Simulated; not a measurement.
# H_i (bond centre, by N) (−1) in a 120-atom cell of Be3N2 (P6_3/mmc), part 2 of 3

One charge state (−1) of a hydrogen interstitial in Be3N2 (P6_3/mmc), run in a cell of 120 host atoms with 1 H put in.

Plane-wave PAW DFT, PBEsol; relaxation and single points of a defect supercell at fixed charge in a uniform background.

So far: The starting structure; Relaxing the atoms, PBEsol.

## Step 3: Single point on the relaxed structure

Level of this step: plane-wave PAW DFT, PBEsol; single point of a charged defect supercell on the structure relaxed with PBEsol.

The relaxed structure is kept and the sampling changed to a 2×2×2 shifted mesh. This run also reports how far each state near the gap is spread.

The sampling is now a 2×2×2 shifted mesh.

The input, qm1.point/input.yaml:

```yaml
crystal:
  checkpoint: "../qm1.relax.run"
  host: checkpoint
total_charge: -1
basis:
  ecutwfc: 420
  xc_grid: 2
hamiltonian:
  xc: pbesol
kpoints:
  mp_grid: { grid: [2, 2, 2], shift: [0.5, 0.5, 0.5] }
scf:
  occupations: { method: fermi_dirac, width: 0.01 }
  max_iter: 60
output:
  forces: true
  eigenvalues: true
  charged_corrections:
    epsilon: [4.54, 4.54, 5.47]
    static_epsilon: [11.71, 11.71, 32.82]
    defect_position: [0.5, 0.583333, 0.539243]
  eigenstates: { localisation: true }
  populations: true
  band_densities: [{ bands: [v1, v1] }, { bands: [c1, c1] }]
  write_density: true
  write_potential: true
  volumetric_format: npy
checkpoint:
  read: "../qm1.relax.run"
  write: "../qm1.point.run"
  compress: false
  write_wavefunctions: false
  write_every: 100000
```

Launch:

```
dft run input.yaml --threads 4 --pin off --max-ram 7536MiB --backend cpu --events-out ev --progress --plain --runs-dir out
```

Numbers of over 12 decimals in the logs are rounded to 6 here.

Output:

```text
[...]
crystal.checkpoint: the structure is that of <dir>, a `relax` run, at its step 18: its result, under pbesol at a charge of -1 e; 121 atoms read, 0 with a starting moment; crystal.structure_sha256 for this input is
[...]
Crystal: 121 atoms, lattice volume = 812.349 Å³
Basis set: ecut = 420 eV, 15933 PW (Γ), exchange–correlation on 144×144×144 points (8 copies of the dense FFT grid, shifted against one another)
Bands: 314, of which v1, the nominal top of the filled ones, is band 193 counted from 1 (192 counted from 0)
Symmetry: 1 space group operations
[...]
k-points: 4 of 8 (time reversal used)
[...]
iter 1 solved again at ethr=2.07e-7 eV; its pass at ethr=3.10e-3 eV (dr2=7.99e-4 eV) is discarded
[...]
SCF iter   6: F=-24809.989074 eV  HF=-24809.989074 eV  |F-HF|=1.71e-9  |Δ(HF+E_count)|=   5.71e-9  Δρ=4.25e-7  dr2=2.34e-9  ethr=6.00e-12  ⟨swp⟩=20.2  Hψ=9201  notcnv=0
SCF 1 converged in 6 iterations: F = -24809.989074 eV  dr2 = 2.34e-9
[...]
SCF converged after 6 iterations
Free energy (F): -24809.989074 eV
[...]
Internal energy: -24809.989074 eV  (E = F + TS)
E sigma→0 (E₀):  -24809.989074 eV
Fermi energy:    10.105128 eV
[...]
--- Forces (eV/Å), atoms counted from 1 ---
  atom   1  Be    -0.00296859    -0.00501740    -0.00398678
  atom   2  Be     0.00373153    -0.00415496    -0.00485337
  [... 3 atoms left out ...]
  atom   6  Be     0.02567194    -0.01156313     0.00448427
  [... 35 atoms left out ...]
  atom  42  Be    -0.00042871    -0.00603392    -0.00795454
  [... 11 atoms left out ...]
  atom  54  N      0.00678400     0.00887998     0.00023201
  [... 39 atoms left out ...]
  atom  94  Be    -0.00253467     0.01266682    -0.00579701
  atom  95  Be     0.00088595    -0.00172566     0.00541756
  [... 5 atoms left out ...]
  atom 101  Be     0.00322907    -0.00990548    -0.00517779
  [... 10 atoms left out ...]
  atom 112  N     -0.00584364     0.00918635     0.00135569
  atom 113  N      0.00041969     0.00311655     0.00288985
  [... 4 atoms left out ...]
  atom 118  N      0.00037835    -0.00707037    -0.02207959
  [... 2 atoms left out ...]
  atom 121  H      0.00103841     0.00178401     0.00512667
  max |Σ_I F_I| component: 6.42e-5 eV/Å
[...]
F Makov-Payne    = n/a  (the rows are of the electrons' constant alone; dft place-levels tells what screens the charge)
[...]
--- Band table (eV) ---
[...]
[... further k-points left out ...]
--- Löwdin populations: 121 sites ---
  site symbol       q [e]
     0     Be      0.5210
     1     Be      0.5210
  [... 3 atoms left out ...]
     5     Be      0.5041
  [... 35 atoms left out ...]
    41     Be      0.5271
  [... 11 atoms left out ...]
    53      N      6.8035
  [... 39 atoms left out ...]
    93     Be      0.5041
    94     Be      0.5191
  [... 5 atoms left out ...]
   100     Be      0.5185
  [... 10 atoms left out ...]
   111      N      6.8035
   112      N      6.7863
  [... 4 atoms left out ...]
   117      N      6.8584
  [... 2 atoms left out ...]
   120      H      1.7061
  spilling = 0.049274 (of n_electrons = 386.000000)
--- Band densities, each state counted as filled ---
  window                                       electrons  max residual (eV)  cut levels
  bands: [v1, v1]                               2.000000             1.6e-9           0
  bands: [c1, c1]                               2.000000             1.1e-5           0
```

The job ended after 1.7 min (4 threads of Arm Neoverse V2, shared host; peak memory 4.7 GiB; 6.3 min of CPU time).

Under PBEsol at a 2×2×2 shifted mesh the largest force component on this structure is 0.03 eV/Å.

States next to the filling edge at the first k-point, on the run's own zero (eigenstates.tsv). The participation number counts the atoms that a state is spread over, of 121; bands count from 0.

```tsv
spin	band	energy (eV)	occupation	participation	largest share on	share
both	187	7.356	2.00	53.4	N118	0.04
both	188	7.413	2.00	62.1	N87	0.04
both	189	7.427	2.00	58.7	N58	0.03
both	190	7.458	2.00	60.3	N57	0.04
both	191	7.733	2.00	64.8	N57	0.03
both	192	8.361	2.00	12.1	H121	0.24
both	193	12.289	0.00	96.7	Be76	0.02
both	194	12.312	0.00	86.4	Be75	0.02
both	195	12.518	0.00	81.9	Be107	0.03
both	196	12.904	0.00	93.9	Be73	0.02
both	197	12.933	0.00	90.1	Be17	0.03
```

Under PBEsol at the first k-point of a 2×2×2 shifted mesh, the highest filled state is spread over 12 of 121 atoms, and the lowest empty one, 3.93 eV above it, is spread over 97 of 121 atoms.

Valence electrons by atom (Löwdin), nearest atoms first, with the excess over far atoms of the same element, which can also hold differences between inequivalent host sites (the log counts sites from 0):

```tsv
atom	distance from the centre (Å)	electrons	excess
Be94	0.85	0.504	-0.017
N112	1.00	6.804	-0.025
H121	1.66	1.706	-
Be101	1.83	0.519	-0.002
Be42	1.86	0.527	0.006
Be6	1.99	0.504	-0.017
Be95	2.16	0.519	-0.002
N113	2.25	6.786	-0.042
```

Smooth density of the highest filled band in the bc plane at fractional x = 0.500, through the centre, with atoms of Be and N within 0.45 Å of it.

Values in Å⁻³, 13 rows by 16 columns, each cell a mean:
```
0.00 0.00 0.00 0.00 0.00 0.00 0.00 0.00 0.00 0.00 0.00 0.00 0.00 0.00 0.00 0.00
0.00 0.00 0.00 0.00 0.00 0.00 0.00 0.00 0.00 0.00 0.00 0.01 0.00 0.00 0.00 0.00
0.00 0.00 0.00 0.00 0.00 0.00 0.00 0.00 0.00 0.01 0.02 0.03 0.00 0.00 0.00 0.00
0.00 0.00 0.00 0.00 0.00 0.00 0.00 0.00 0.00 0.02 0.09 0.02 0.00 0.00 0.00 0.00
0.00 0.00 0.00 0.00 0.00 0.00 0.00 0.00 0.00 0.00 0.01 0.01 0.00 0.00 0.00 0.00
0.00 0.00 0.00 0.00 0.00 0.00 0.00 0.02 0.05 0.01 0.01 0.01 0.00 0.00 0.00 0.00
0.00 0.00 0.00 0.00 0.00 0.00 0.00 0.04 0.12 0.02 0.00 0.00 0.00 0.00 0.00 0.00
0.00 0.00 0.00 0.00 0.00 0.00 0.01 0.03 0.02 0.00 0.00 0.00 0.00 0.00 0.00 0.00
0.00 0.00 0.00 0.00 0.00 0.00 0.00 0.00 0.00 0.00 0.00 0.00 0.00 0.00 0.00 0.00
0.00 0.00 0.00 0.00 0.00 0.01 0.01 0.00 0.00 0.00 0.00 0.00 0.00 0.01 0.00 0.00
0.00 0.00 0.00 0.00 0.01 0.00 0.00 0.00 0.00 0.00 0.00 0.00 0.00 0.00 0.00 0.00
0.00 0.00 0.00 0.00 0.00 0.00 0.00 0.00 0.00 0.00 0.00 0.00 0.00 0.00 0.00 0.00
0.00 0.00 0.00 0.00 0.00 0.00 0.00 0.00 0.00 0.00 0.00 0.00 0.00 0.00 0.00 0.00
```
Columns run along b (9.8 Å), rows up along c (9.7 Å). Atoms in or near the plane, at fractional coordinates: Be at (0.34, 0.08), Be at (0.17, 0.58), Be at (0.17, 0.92), Be at (0.33, 0.42), Be at (0.00, 0.25), Be at (0.00, 0.75), N at (0.00, 0.00), N at (0.00, 0.50), N at (0.33, 0.25), N at (0.17, 0.75), Be at (0.83, 0.08), Be at (0.64, 0.59), Be at (0.67, 0.92), Be at (0.83, 0.42) and more.

Smooth density of the lowest empty band in the bc plane at fractional x = 0.500, through the centre, with atoms of Be and N within 0.45 Å of it.

Ten steps, logarithmic in the rise over the least value, from '_' (0.03 × 1e-2 Å⁻³) to '@' (2.43 × 1e-2 Å⁻³), each cell a mean:
```
@@##--::========++**++==**@@@@%%==--======++******==++%%
++--::==----++****##**++==**##++..------****######**==++
--====++--==****######**++--::----==::==**########****==
****++==::--++****************++++==----++**************
##**++==++==========++++++**++++====++++========++++**##
++==::==++++--__________..--==--..--++++--..______..--++
**++====++++--::......--++**##**==--++==::......::--==**
####**++----====++==++++**####**++==--::--====++++****##
****++++::--++********************++::::==++************
----====::--++**********++==--==++++::--++**********++--
##++::------==++++**++++==++**==::::....==++******++++**
@@##----====----==++==--++%%@@##--__....::--==++++==**@@
@@##==++**++++==----::..++%%@@##==--======----==--..**%%
**==++********++==..::..--**##++==++******++==::--::::++
==++****##******==..--==------==++**********++..--======
##**********++++--..--==++++**************++==::--++++**
##**++++========--======++****++++============++====++##
==--::________::==++++--::----::..________::==++==::::==
**++==::::......--++==----++**++--........::==++==--==**
##****++++++====------==++****++++++++++++====----==**##
++************++==..==++++++++++************++..--++++++
::==**######****++::====--::..==++**####****++::====--::
##++++**##****++==::--::--****++++**##****++==----::--**
@@##====**++++----==--..**%%@@##++++**++==--==++==::**%%
```
Columns run along b (9.8 Å), rows up along c (9.7 Å). Atoms in or near the plane, at fractional coordinates: Be at (0.34, 0.08), Be at (0.17, 0.58), Be at (0.17, 0.92), Be at (0.33, 0.42), Be at (0.00, 0.25), Be at (0.00, 0.75), N at (0.00, 0.00), N at (0.00, 0.50), N at (0.33, 0.25), N at (0.17, 0.75), Be at (0.83, 0.08), Be at (0.64, 0.59), Be at (0.67, 0.92), Be at (0.83, 0.42) and more.

Valence density in the bc plane at fractional x = 0.500, through the centre, with atoms of Be and N within 0.45 Å of it. It is the smooth field of the valence electrons, not physical close to the nuclei.

Ten even steps from '0' (0.1 e/Å³) to '9' (3.5 e/Å³), each cell a mean:
```
9620000000013896200000000137
3210000000001342100000000012
0000000000000010000000000000
0001111000000000012210000000
0013552000000000136631000000
0026995100000000269951000000
0025884100000000147731000000
0012331000000000012210000000
0000110000000000000000000000
1100000000000000000000000001
5310000000001332100000000024
9620000000013785200000000148
8520000000014896200000000137
3200000000012453100000000012
0000000000000110000000000000
0000000011100000000000111000
0000000146421000000001364210
0000000279841000000002798410
0000000269731000000002697310
0000000123310000000001233100
0000000001100000000000011000
1000000000000010000000000001
5310000000012442100000000124
9720000000014896200000000148
```
Columns run along b (9.8 Å), rows up along c (9.7 Å). Atoms in or near the plane, at fractional coordinates: Be at (0.34, 0.08), Be at (0.17, 0.58), Be at (0.17, 0.92), Be at (0.33, 0.42), Be at (0.00, 0.25), Be at (0.00, 0.75), N at (0.00, 0.00), N at (0.00, 0.50), N at (0.33, 0.25), N at (0.17, 0.75), Be at (0.83, 0.08), Be at (0.64, 0.59), Be at (0.67, 0.92), Be at (0.83, 0.42) and more.

[end of part 2 of 3]

[Logs are printed without paths, hosts, clocks, repeated set-up lines and the standing remarks that a program may print on its own settings, such as how far it seeks lower states.]

[Hosts, paths, dates, database ids (printed as entryN), source tags and the programs' standing remarks are cut or masked in the printed files.]

[A defect's name tells the site on which it was built; relaxed atoms can leave that site.]

[For some hosts the program warned that the k-mesh of the response run may be too coarse for force constants and the static dielectric constant; such warnings are not shown here.]
